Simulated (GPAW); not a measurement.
## RbBr: converging an optical spectrum

Aim: the cheapest settings that give the static response of RbBr within 1 % of the best run.

Calculated with GPAW 26.7.0; DFT, PBE, plane-wave PAW (GPAW data sets), scalar-relativistic, RPA, optical limit.

Most raw output is cut from this account.

The database entry behind the starting cell differs from later determinations by our own check (about 0.5 % short), so it need not match the best structure at ambient conditions.

## (1) Set-up

It takes space group Fm-3m (No. 225, cubic). Conventional cell: a = 6.854 Å, b = 6.854 Å, c = 6.854 Å, α = 90.00°, β = 90.00°, γ = 90.00°. Rb has 6 Br at 3.43 Å nearest. Nearest to Br lie 6 Rb at 3.43 Å. Farther neighbours and most contacts between anions are not listed.

Structure file:

```
Rb Br
1.0
     0.00000    3.42700    3.42700
     3.42700    0.00000    3.42700
     3.42700    3.42700    0.00000
Rb Br
1 1
Cartesian
  0.0000 0.0000 0.0000
  3.4270 3.4270 3.4270
```

## (2) Ground state

First the ground state: is it a metal or has it a gap?

Input file gs.py:

```python
from ase import Atoms
from ase.dft.bandgap import bandgap
from gpaw import GPAW, PW, FermiDirac

atoms = Atoms(['Rb', 'Br'],
              cell=[[0.000000000000, 3.427000000000, 3.427000000000],
                    [3.427000000000, 0.000000000000, 3.427000000000],
                    [3.427000000000, 3.427000000000, 0.000000000000]],
              scaled_positions=[[0.000000000000, 0.000000000000, 0.000000000000],
                                [0.500000000000, 0.500000000000, 0.500000000000]],
              pbc=[True, True, True])
atoms.calc = GPAW(mode=PW(500), xc='PBE', kpts={'size': (6, 6, 6), 'gamma': True},
                  occupations=FermiDirac(0.05), maxiter=150, txt='gs.txt')
print('energy (eV)', atoms.get_potential_energy())
print('Fermi level (eV)', atoms.calc.get_fermi_level())
print('valence electrons', atoms.calc.get_number_of_electrons())
print('gap (eV)', bandgap(atoms.calc, output=None)[0])
print('direct gap (eV)', bandgap(atoms.calc, direct=True, output=None)[0])
atoms.calc.write('gs.gpw')
```

Started as:

```bash
$ OMP_NUM_THREADS=1 python gs.py
```

Elapsed: 4.5 s, on 1 thread of Arm Neoverse V2, shared host; peak memory 0.15 GiB.

There is a gap, 4.37 eV on this mesh (points off the mesh can give less), so no carriers' term is needed.

## (3) Bands for the response

The response needs many more empty bands than the density does.

Input file nscf.py:

```python
from ase.dft.bandgap import bandgap
from gpaw import GPAW, FermiDirac

calc = GPAW('gs.gpw').fixed_density(kpts={'size': (9, 9, 9), 'gamma': True}, nbands=76, convergence={'bands': 70},
                                    occupations=FermiDirac(0.001), txt='nscf.txt')
print('gap (eV)', bandgap(calc, output=None)[0])
print('direct gap (eV)', bandgap(calc, direct=True, output=None)[0])
print('top band over the Fermi level (eV)', min(calc.get_eigenvalues(kpt=k)[69] for k in range(len(calc.get_ibz_k_points()))) - calc.get_fermi_level())
calc.write('full.gpw', mode='all')
```

Started as:

```bash
$ OMP_NUM_THREADS=1 python nscf.py
```

The job ended after 2.2 min (1 thread; peak memory 0.25 GiB).

## (4) Dielectric function, RPA

Transitions between filled and empty bands, summed over the zone, give the optical response, so mesh, band count and broadening shape it.

The induced potential is part of this response.

Input file df.py:

```python
from gpaw.response.df import DielectricFunction

df = DielectricFunction('full.gpw', frequencies={'type': 'nonlinear', 'domega0': 0.03, 'omega2': 8},
                        ecut=60,
                        eta=0.15,
                        nbands=70,
                        txt='df.txt')
for direction in ['x']:
    df.get_dielectric_function(xc='RPA', direction=direction, filename=f'df_{direction}.csv')
```

Started as:

```bash
$ OMP_NUM_THREADS=1 python df.py
```

Elapsed: 11 s, on 1 thread; peak memory 0.31 GiB.

Values under the direct gap are tails of Lorentzian lines. Table of Im ε, E ∥ x by photon energy; read off at these points:

| photon energy (eV) | Im ε, E ∥ x |
| --- | --- |
| 0.00 | 0 |
| 0.50 | 0.00267 |
| 1.00 | 0.00552 |
| 1.50 | 0.00876 |
| 2.00 | 0.0127 |
| 2.50 | 0.0179 |
| 3.00 | 0.0254 |
| 3.50 | 0.0381 |
| 4.00 | 0.0697 |
| 4.50 | 0.228 |
| 5.00 | 0.425 |
| 5.50 | 0.805 |
| 6.00 | 1.26 |
| 6.50 | 1.45 |
| 7.00 | 2.10 |
| 7.27 | 2.81 |
| 7.50 | 2.07 |
| 8.00 | 1.28 |
| 8.50 | 1.19 |
| 9.00 | 1.96 |
| 9.50 | 2.37 |
| 9.82 | 2.71 |
| 10.00 | 2.43 |
| 10.50 | 1.86 |
| 11.00 | 1.23 |
| 11.50 | 0.951 |
| 12.00 | 0.768 |
| 12.50 | 0.809 |
| 13.00 | 0.575 |
| 13.50 | 0.351 |
| 14.00 | 0.389 |
| 14.50 | 0.710 |

## (5) K-mesh of the sum at mesh points

A plain sum over mesh points converges slowly, because sharp features of the joint density of states are sampled at few places.

df.py: that of step 4 with these lines changed.

```diff
@@ -5,3 +5,3 @@
                         eta=0.15,
-                        nbands=70,
+                        nbands=47,
                         txt='df.txt')
```

Each run of this series follows a band step on its own mesh, and only the first axis is run.

| k-mesh of the sum at mesh points | electronic dielectric constant ε∞, mean over x, y and z (by symmetry where fewer were run) | against the last (%) | curve against the last (%) | time | memory (GiB) |
| --- | --- | --- | --- | --- | --- |
| 4×4×4 | 2.358 | +0.16 | 22.6 | 18 s | 0.3 |
| 5×5×5 | 2.353 | -0.06 | 17.2 | 21 s | 0.3 |
| 6×6×6 | 2.352 | -0.07 | 13.4 | 32 s | 0.3 |
| 9×9×9 | 2.354 | +0.00 | 0.0 | 2.3 min | 0.31 |

The curve's departure is the area between Im ε of a run and of the last, over the area under the last, as far as both reach. Times are for 1 thread of Arm Neoverse V2, shared host, the bands' step included.

The Im ε has structure finer than the step of the table below, so its rows give means over 0.5 eV, whole bins alone (the curve runs from 0 to 15.0 eV). Peaks (eV: height): 4×4×4 4.38: 0.595, 5.87: 2.85, 7.67: 2.71, 9.42: 2.49, 10.10: 3.13, 11.63: 1.36; 6×6×6 5.17: 1.11, 6.28: 1.96, 7.15: 3.01, 9.22: 2.80, 9.96: 2.73; 9×9×9 7.27: 2.82, 9.82: 2.71.

The runs together. Table of Im ε by photon energy; means over each step:

| photon energy (eV) | 4×4×4 | 6×6×6 | 9×9×9 |
| --- | --- | --- | --- |
| 0.5 | 0.00275 | 0.00268 | 0.00268 |
| 1.0 | 0.00570 | 0.00554 | 0.00554 |
| 1.5 | 0.00908 | 0.00879 | 0.00879 |
| 2.0 | 0.0133 | 0.0128 | 0.0127 |
| 2.5 | 0.0190 | 0.0180 | 0.0179 |
| 3.0 | 0.0280 | 0.0257 | 0.0256 |
| 3.5 | 0.0470 | 0.0396 | 0.0388 |
| 4.0 | 0.154 | 0.0881 | 0.0752 |
| 4.5 | 0.378 | 0.210 | 0.276 |
| 5.0 | 0.182 | 0.686 | 0.500 |
| 5.5 | 0.770 | 0.574 | 0.764 |
| 6.0 | 1.78 | 1.19 | 1.16 |
| 6.5 | 1.14 | 1.61 | 1.54 |
| 7.0 | 1.99 | 2.20 | 2.26 |
| 7.5 | 2.28 | 2.32 | 2.25 |
| 8.0 | 1.69 | 1.39 | 1.38 |
| 8.5 | 1.21 | 1.06 | 1.22 |
| 9.0 | 1.79 | 2.02 | 1.89 |
| 9.5 | 2.22 | 2.34 | 2.42 |
| 10.0 | 2.67 | 2.43 | 2.46 |
| 10.5 | 2.07 | 2.03 | 1.85 |
| 11.0 | 0.844 | 1.01 | 1.25 |
| 11.5 | 1.14 | 1.10 | 0.952 |
| 12.0 | 0.782 | 0.676 | 0.785 |
| 12.5 | 0.531 | 0.820 | 0.757 |
| 13.0 | 0.620 | 0.589 | 0.572 |
| 13.5 | 0.431 | 0.352 | 0.384 |
| 14.0 | 0.559 | 0.409 | 0.420 |
| 14.5 | 0.641 | 0.701 | 0.703 |

Even the cheapest run, 4×4×4, lies within 1 % of the last. The curve still moves by 13 % between the last two runs.

## (6) Number of bands

Each empty band adds transitions at higher energy and a little to the static response.

df.py: that of step 5 with these lines changed.

```diff
@@ -5,3 +5,3 @@
                         eta=0.15,
-                        nbands=47,
+                        nbands=13,
                         txt='df.txt')
```

The other runs of the series differ from it in this setting alone.

| number of bands | electronic dielectric constant ε∞, mean over x, y and z (by symmetry where fewer were run) | against the last (%) | time | memory (GiB) |
| --- | --- | --- | --- | --- |
| 13 bands | 2.157 | -8.37 | 2.2 min | 0.28 |
| 17 bands | 2.31 | -1.87 | 2.2 min | 0.28 |
| 27 bands | 2.346 | -0.33 | 2.3 min | 0.29 |
| 45 bands | 2.352 | -0.10 | 2.3 min | 0.3 |
| 70 bands | 2.354 | +0.00 | 2.3 min | 0.31 |

Times are for 1 thread of Arm Neoverse V2, shared host, the bands' step included.

The runs together. The Im ε by photon energy; read off at these points:

| photon energy (eV) | 13 bands | 27 bands | 70 bands |
| --- | --- | --- | --- |
| 0.0 | 0 | 0 | 0 |
| 0.1 | 5.3e-4 | 5.3e-4 | 5.3e-4 |
| 0.2 | 0.00107 | 0.00105 | 0.00106 |
| 0.3 | 0.00160 | 0.00159 | 0.00159 |
| 0.4 | 0.00214 | 0.00212 | 0.00213 |
| 0.5 | 0.00269 | 0.00266 | 0.00267 |
| 0.6 | 0.00324 | 0.00321 | 0.00322 |
| 0.7 | 0.00380 | 0.00376 | 0.00378 |
| 0.8 | 0.00437 | 0.00433 | 0.00435 |
| 0.9 | 0.00495 | 0.00490 | 0.00493 |
| 1.0 | 0.00555 | 0.00549 | 0.00552 |
| 1.1 | 0.00616 | 0.00610 | 0.00613 |
| 1.2 | 0.00679 | 0.00672 | 0.00675 |
| 1.3 | 0.00744 | 0.00736 | 0.00740 |
| 1.4 | 0.00811 | 0.00803 | 0.00806 |
| 1.5 | 0.00881 | 0.00871 | 0.00876 |
| 1.6 | 0.00953 | 0.00943 | 0.00947 |
| 1.7 | 0.0103 | 0.0102 | 0.0102 |
| 1.8 | 0.0111 | 0.0110 | 0.0110 |
| 1.9 | 0.0119 | 0.0118 | 0.0118 |
| 2.0 | 0.0128 | 0.0126 | 0.0127 |
| 2.1 | 0.0137 | 0.0135 | 0.0136 |
| 2.2 | 0.0147 | 0.0145 | 0.0146 |
| 2.3 | 0.0157 | 0.0155 | 0.0156 |
| 2.4 | 0.0168 | 0.0166 | 0.0167 |
| 2.5 | 0.0180 | 0.0178 | 0.0179 |
| 2.6 | 0.0192 | 0.0190 | 0.0191 |
| 2.7 | 0.0206 | 0.0204 | 0.0205 |
| 2.8 | 0.0221 | 0.0219 | 0.0220 |
| 2.9 | 0.0237 | 0.0235 | 0.0236 |
| 3.0 | 0.0255 | 0.0253 | 0.0254 |
| 3.1 | 0.0275 | 0.0272 | 0.0273 |
| 3.2 | 0.0297 | 0.0294 | 0.0295 |
| 3.3 | 0.0322 | 0.0319 | 0.0320 |
| 3.4 | 0.0351 | 0.0347 | 0.0348 |
| 3.5 | 0.0383 | 0.0380 | 0.0381 |
| 3.6 | 0.0422 | 0.0418 | 0.0420 |
| 3.7 | 0.0468 | 0.0465 | 0.0466 |
| 3.8 | 0.0526 | 0.0522 | 0.0523 |
| 3.9 | 0.0599 | 0.0596 | 0.0597 |
| 4.0 | 0.0699 | 0.0696 | 0.0697 |
| 4.1 | 0.0845 | 0.0843 | 0.0844 |
| 4.2 | 0.108 | 0.108 | 0.108 |
| 4.3 | 0.145 | 0.146 | 0.146 |

From 27 bands on, the result stays within 1 % of the last run, at 96 % of its time.

## (7) Local-field cutoff

This series holds local fields. The dielectric matrix grows with this cutoff, and its cost grows faster.

Input file df.py:

```python
from gpaw.response.df import DielectricFunction

df = DielectricFunction('full.gpw', frequencies={'type': 'nonlinear', 'domega0': 0.03, 'omega2': 8},
                        ecut=10,
                        eta=0.15,
                        nbands=70,
                        txt='df.txt')
for direction in ['x']:
    df.get_dielectric_function(xc='RPA', direction=direction, filename=f'df_{direction}.csv')
```

The other runs of the series differ from it in this setting alone.

| local-field cutoff | electronic dielectric constant ε∞, mean over x, y and z (by symmetry where fewer were run) | against the last (%) | curve against the last (%) | time | memory (GiB) |
| --- | --- | --- | --- | --- | --- |
| 10 eV | 2.734 | +16.60 | 45.8 | 2.3 min | 0.22 |
| 20 eV | 2.414 | +2.95 | 8.0 | 2.3 min | 0.23 |
| 40 eV | 2.354 | +0.41 | 2.1 | 2.3 min | 0.3 |
| 60 eV | 2.354 | +0.38 | 1.5 | 2.3 min | 0.31 |
| 100 eV | 2.347 | +0.07 | 0.2 | 2.5 min | 0.88 |
| 150 eV | 2.345 | +0.00 | 0.0 | 2.9 min | 2.7 |

Times are for 1 thread of Arm Neoverse V2, shared host, the bands' step included.

The runs together. Im ε against photon energy; read off at these points:

| photon energy (eV) | 10 eV | 60 eV | 150 eV |
| --- | --- | --- | --- |
| 0.00 | 0 | 0 | 0 |
| 0.50 | 0.00338 | 0.00267 | 0.00263 |
| 1.00 | 0.00698 | 0.00552 | 0.00543 |
| 1.50 | 0.0110 | 0.00876 | 0.00861 |
| 2.00 | 0.0159 | 0.0127 | 0.0125 |
| 2.50 | 0.0223 | 0.0179 | 0.0175 |
| 3.00 | 0.0314 | 0.0254 | 0.0248 |
| 3.50 | 0.0465 | 0.0381 | 0.0373 |
| 4.00 | 0.0827 | 0.0697 | 0.0678 |
| 4.50 | 0.258 | 0.228 | 0.220 |
| 5.00 | 0.479 | 0.425 | 0.409 |
| 5.50 | 0.909 | 0.805 | 0.778 |
| 6.00 | 1.58 | 1.26 | 1.21 |
| 6.50 | 1.91 | 1.45 | 1.42 |
| 7.00 | 2.72 | 2.10 | 2.05 |
| 7.21 | 3.38 | 2.77 | 2.73 |
| 7.27 | 3.24 | 2.81 | 2.79 |
| 7.50 | 2.35 | 2.07 | 2.09 |
| 8.00 | 1.51 | 1.28 | 1.30 |
| 8.50 | 1.60 | 1.19 | 1.19 |
| 9.00 | 2.88 | 1.96 | 1.93 |
| 9.50 | 3.25 | 2.37 | 2.35 |
| 9.82 | 3.63 | 2.71 | 2.71 |
| 10.00 | 3.09 | 2.43 | 2.45 |
| 10.50 | 2.16 | 1.86 | 1.89 |
| 11.00 | 1.45 | 1.23 | 1.26 |
| 11.50 | 1.21 | 0.951 | 0.974 |
| 12.00 | 1.15 | 0.768 | 0.778 |
| 12.50 | 1.43 | 0.809 | 0.811 |
| 13.00 | 0.982 | 0.575 | 0.578 |
| 13.50 | 0.721 | 0.351 | 0.351 |
| 14.00 | 1.27 | 0.389 | 0.390 |
| 14.50 | 2.87 | 0.710 | 0.708 |
| 14.77 | 3.49 | 0.887 | 0.877 |

From 40 eV on, the result stays within 1 % of the last run, at 82 % of its time. The whole curve is within 5 % from 40 eV on.

## (8) What came out

```
k-mesh of the sum at mesh points : 4×4×4 (2.358, 18 s)
number of bands                  : 27 bands (2.346, 2.3 min)
local-field cutoff               : 40 eV (2.354, 2.3 min)
```

In words: Settings that hold the static response within 1 %: local-field cutoff: 40 eV; number of bands: 27 bands; k-mesh of the sum at mesh points: 4×4×4. The static response is most sensitive to the local-field cutoff, where the cheapest run is off by 16.6 %. For the whole curve within 5 %: local-field cutoff: 40 eV. Converging each setting alone doesn't prove that they hold together. Convergence concerns the numerics only. Excitons and phonon-assisted transitions are missing; PBE gaps are as a rule too small, which pulls the onset down and ε∞ up. The sum runs over mesh points, so small or evenly spaced maxima can still be ripples of the mesh.

[Machine, clock and banner lines and Python warnings are left out of the logs.]

[Logs are printed without paths, hosts, clocks, repeated set-up lines and the standing remarks that a program may print on its own settings, such as how far it seeks lower states.]

[Hosts, paths, dates, database ids (printed as entryN), source tags and the programs' standing remarks are cut or masked in the printed files.]
